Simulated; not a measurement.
# H_i (bond centre, by P) (+1) in a 54-atom cell of GaP (F-43m)

Wanted: the geometry of H_i (bond centre, by P) at charge +1 in GaP (F-43m), and the states that it brings. We take a cell of 54 host atoms with 1 H put in.

Main program and level: unnamed code; plane-wave PAW DFT, r2SCAN and HSE06; relaxation and single points of a defect supercell at fixed charge in a uniform background.

Report form: the programs' logs are mostly left out.

**1. Set-up**

The cell holds 55 atoms: 27 Ga, 27 P and 1 H. Its edges and angles: a = 11.565 Å, b = 11.565 Å, c = 11.565 Å, α = 60.0°, β = 60.0°, γ = 60.0°. It derives from GaP (space group F-43m). Nearest the centre at fractional (0.625, 0.625, 0.292): H55 at 0.00 Å, Ga51 at 1.18 Å, P26 at 1.18 Å, P28 at 2.97 Å, Ga49 at 2.97 Å, P44 at 2.97 Å, P32 at 2.97 Å, Ga45 at 2.97 Å. The cell carries charge +1.

As a file:

```xyz
55
Lattice="0.0000 8.1774 8.1774 8.1774 0.0000 8.1774 8.1774 8.1774 0.0000" Properties=species:S:1:pos:R:3 pbc="T T T"
Ga    0.0000    0.0000    0.0000
P     4.0887    4.0887    4.0887
Ga    2.7258    2.7258    0.0000
P     6.8145    6.8145    4.0887
Ga    5.4517    5.4517    0.0000
P     9.5404    9.5404    4.0887
Ga    2.7258    0.0000    2.7258
P     6.8145    4.0887    6.8145
Ga    5.4516    2.7258    2.7258
P     9.5403    6.8145    6.8145
Ga    8.1774    5.4517    2.7258
P    12.2662    9.5404    6.8145
Ga    5.4517    0.0000    5.4517
P     9.5404    4.0887    9.5404
Ga    8.1774    2.7258    5.4517
P    12.2662    6.8145    9.5404
Ga   10.9033    5.4517    5.4517
P    14.9920    9.5404    9.5404
Ga    0.0000    2.7258    2.7258
P     4.0887    6.8145    6.8145
Ga    2.7258    5.4516    2.7258
P     6.8145    9.5403    6.8145
Ga    5.4517    8.1774    2.7258
P     9.5404   12.2662    6.8145
Ga    2.7258    2.7258    5.4516
P     6.8145    6.8145    9.5403
Ga    5.4516    5.4516    5.4516
P     9.5403    9.5403    9.5403
Ga    8.1774    8.1774    5.4516
P    12.2662   12.2662    9.5403
Ga    5.4517    2.7258    8.1774
P     9.5404    6.8145   12.2662
Ga    8.1774    5.4516    8.1774
P    12.2662    9.5403   12.2662
Ga   10.9033    8.1774    8.1774
P    14.9920   12.2662   12.2662
Ga    0.0000    5.4517    5.4517
P     4.0887    9.5404    9.5404
Ga    2.7258    8.1774    5.4517
P     6.8145   12.2662    9.5404
Ga    5.4517   10.9033    5.4517
P     9.5404   14.9920    9.5404
Ga    2.7258    5.4517    8.1774
P     6.8145    9.5404   12.2662
Ga    5.4516    8.1774    8.1774
P     9.5403   12.2662   12.2662
Ga    8.1774   10.9033    8.1774
P    12.2662   14.9920   12.2662
Ga    5.4517    5.4517   10.9033
P     9.5404    9.5404   14.9920
Ga    8.1774    8.1774   10.9033
P    12.2662   12.2662   14.9920
Ga   10.9033   10.9033   10.9033
P    14.9920   14.9920   14.9920
H     7.4960    7.4960   10.2218
```

The host's dielectric constants go in as inputs: 10.68 for the electrons alone, 12.72 with the ions, computed on the host (DFPT, PBEsol).

The cell's shortest repeat is 11.6 Å.

**2. Geometry, r2SCAN**

Random displacements of about 0.05 Å break the site symmetry at the start, so that the relaxation can reach a distorted minimum if there is one. Forces are taken on a 2×2×2 shifted mesh. The cell holds 1 electron fewer than the neutral one, with a uniform background that keeps it neutral on the whole.

qp1.relax/input.yaml reads:

```yaml
crystal:
  lattice:
    - [0.0, 2.7258125, 2.7258125]
    - [2.7258125, 0.0, 2.7258125]
    - [2.7258125, 2.7258125, 0.0]
  atoms:
    - { symbol: Ga, position: [0.0, 0.0, 0.0] }
    - { symbol: P, position: [0.75, 0.75, 0.75] }
  supercell: [3, 3, 3]
  defects: [{ interstitial: { symbol: H, position: [0.625, 0.625, 0.291667] } }]
total_charge: 1
basis:
  ecutwfc: 500
  xc_grid: 2
hamiltonian:
  xc: r2scan
  pseudopotentials: { kind: paw, paw: { folder: soft_1 } }
kpoints:
  mp_grid: { grid: [2, 2, 2], shift: [0.5, 0.5, 0.5] }
scf:
  occupations: { method: fixed }
  max_iter: 60
output:
  forces: true
  charged_corrections:
    epsilon: 10.68
    static_epsilon: 12.72
    defect_position: [0.625, 0.625, 0.291667]
relax:
  f_tol: 0.02
  max_steps: 60
  random_displacement: { amplitude: 0.05, seed: 174 }
checkpoint:
  write: "../qp1.relax.run"
  compress: false
  write_wavefunctions: true
  write_every: 100000
```

Started as:

```sh
dft run input.yaml --threads 32 --pin off --max-ram 84787MiB --backend cuda --events-out ev --progress --plain --runs-dir out --max-vram 78GiB
```

The job ended after 12 s (1 × NVIDIA GB200 with 32 threads of Arm Neoverse V2, shared host; peak memory 3.1 GiB; 46 s of CPU time).

Relaxation path:

```csv
step,energy less that of the first step (eV),largest force component (eV/Å)
1,0.0000,10.6581
2,-4.0147,5.1257
3,-5.4532,2.6312
4,-6.0543,0.8036
5,-6.1641,0.2182
6,-6.1778,0.1001
7,-6.1790,0.0069
8,-6.1790,0.0069
```

The atoms that moved most (Å, from the sites as typed, ahead of the random displacement, the mean shift of all atoms taken out):

```csv
atom,dx,dy,dz,length
Ga51,0.320,0.322,0.320,0.555
P26,-0.201,-0.203,-0.202,0.350
H55,-0.052,-0.081,-0.060,0.114
Ga33,0.035,-0.069,-0.069,0.104
Ga49,-0.068,-0.068,0.036,0.102
Ga45,-0.065,0.039,-0.065,0.099
P44,-0.028,0.041,0.040,0.064
P28,0.040,0.042,-0.027,0.064
```

The largest force component ends at 0.0069 eV/Å, within the tolerance of 0.02 eV/Å. The energy fell by 6.18 eV, counted from the randomly displaced start.

Neighbours of H55 at the end:

```csv
atom,distance (Å)
P26,1.419
Ga51,1.847
Ga33,2.989
Ga49,2.996
Ga45,3.012
P32,3.093
P28,3.111
P44,3.119
```

**3. Levels and charges at this geometry**

This run also reports how far each state near the gap is spread.

qp1.semi/input.yaml reads:

```yaml
crystal:
  checkpoint: "../qp1.relax.run"
  host: checkpoint
total_charge: 1
basis:
  ecutwfc: 500
  xc_grid: 2
hamiltonian:
  xc: r2scan
  pseudopotentials: { kind: paw, paw: { folder: soft_1 } }
kpoints:
  mp_grid: { grid: [2, 2, 2], shift: [0.5, 0.5, 0.5] }
scf:
  occupations: { method: fixed }
  max_iter: 60
output:
  forces: true
  charged_corrections:
    epsilon: 10.68
    static_epsilon: 12.72
    defect_position: [0.625, 0.625, 0.291667]
  eigenvalues: true
  eigenstates: { localisation: true }
checkpoint:
  read: "../qp1.relax.run"
  write: "../qp1.semi.run"
  compress: false
  write_wavefunctions: false
  write_every: 100000
```

It took 3.2 s on 1 × NVIDIA GB200 with 32 threads; peak memory 2 GiB.

From eigenstates.tsv, first k-point; energies on the run's zero. The participation number counts the atoms that a state is spread over, of 55; bands count from 0.

```csv
spin,band,energy (eV),occupation,participation,largest share on,share
both,237,5.946,2.00,39.8,P10,0.04
both,238,5.986,2.00,42.9,P6,0.04
both,239,6.183,2.00,44.9,P16,0.03
both,240,6.183,2.00,44.9,P40,0.03
both,241,6.753,2.00,42.3,P18,0.03
both,242,6.753,2.00,42.3,P46,0.03
both,243,8.511,0.00,17.6,Ga51,0.16
both,244,8.828,0.00,22.5,Ga51,0.13
both,245,9.061,0.00,51.5,Ga31,0.03
both,246,9.062,0.00,52.2,Ga27,0.03
both,247,9.063,0.00,53.3,Ga43,0.03
```

Under r2SCAN at the first k-point of a 2×2×2 shifted mesh, the highest filled state is spread over 42 of 55 atoms, and the lowest empty one, 1.76 eV above it, is spread over 18 of 55 atoms.

**4. Single point on the relaxed structure, HSE06**

Exact exchange opens the gap and lessens the self-interaction that spreads bound carriers; this run is a single point, since a relaxation would cost many times more. This run also reports how far each state near the gap is spread.

qp1.hybm/input.yaml, as its differences from qp1.semi/input.yaml of step 3:

```diff
@@ -5,6 +5,6 @@
 basis:
-  ecutwfc: 500
+  ecutwfc: 420
   xc_grid: 2
 hamiltonian:
-  xc: r2scan
+  xc: hse06
   pseudopotentials: { kind: paw, paw: { folder: soft_1 } }
@@ -24,4 +24,3 @@
 checkpoint:
-  read: "../qp1.relax.run"
-  write: "../qp1.semi.run"
+  write: "../qp1.hybm.run"
   compress: false
```

It took 17 s on 1 × NVIDIA GB200 with 32 threads; peak memory 4.2 GiB.

Under HSE06 at a 2×2×2 shifted mesh the largest force component on this structure is 0.09 eV/Å.

Under HSE06 at the first k-point of a 2×2×2 shifted mesh, the highest filled state is spread over 42 of 55 atoms, and the lowest empty one, 2.22 eV above it, is spread over 19 of 55 atoms.

From the caveats of place-levels on the HSE06 run of this state at a 2×2×2 shifted mesh, each cut to its opening words:

- charge +1: how wide its charge is, is not read beside other atoms or cores, and a band state would take no correction

**5. Results**

| Property | Result |
| --- | --- |
| charge | +1 |
| total moment | none, the run has no spin polarisation |
| energy gained in the first finished relaxation of this state as set up | 6.18 eV, from the start as set up |
| largest displacement from the places given at the start (r2SCAN) | 0.56 Å |
| neighbours of H55 (r2SCAN) | P 1.42, Ga 1.85, Ga 2.99, Ga 3.00, Ga 3.01, P 3.09, P 3.11, P 3.12 Å |
| correction by place-levels, image charge and alignment (HSE06) | 0.18 eV |
| highest filled state at the first k-point (r2SCAN, 2×2×2 shifted mesh) | spread over 42 of 55 atoms |
| lowest empty state at the first k-point (r2SCAN, 2×2×2 shifted mesh) | 1.76 eV above it, spread over 18 of 55 atoms |
| highest filled state at the first k-point (HSE06, 2×2×2 shifted mesh) | spread over 42 of 55 atoms |
| lowest empty state at the first k-point (HSE06, 2×2×2 shifted mesh) | 2.22 eV above it, spread over 19 of 55 atoms |

What this shows: At charge +1 the cell relaxes by 6.18 eV from its start (a figure that depends in part on that start) in its first finished relaxation; after the last one (r2SCAN) atoms stand up to 0.56 Å from the places given at the start; at the first k-point (r2SCAN, 2×2×2 shifted mesh) the highest filled state is spread over 42 of 55 atoms and the lowest empty one lies 1.76 eV above it. place-levels (HSE06) holds charge +1 at 0 μB, and puts (+1/0) at 1.86 eV above the valence top, with a gap of 2.29 eV. The energy fell by 6.179 eV from the randomly displaced start; against the sites as typed, Ga51 ends farthest off, by 0.56 Å, once the mean shift is taken out. What this leaves open (r2SCAN results): r2SCAN makes the gap too small and tends to spread out bound carriers.

[Logs are printed without paths, hosts, clocks, repeated set-up lines and the standing remarks that a program may print on its own settings, such as how far it seeks lower states.]

[Hosts, paths, dates, database ids (printed as entryN), source tags and the programs' standing remarks are cut or masked in the printed files.]

[A defect's name tells the site on which it was built; relaxed atoms can leave that site.]

[For some hosts the program warned that the k-mesh of the response run may be too coarse for force constants and the static dielectric constant; such warnings are not shown here.]
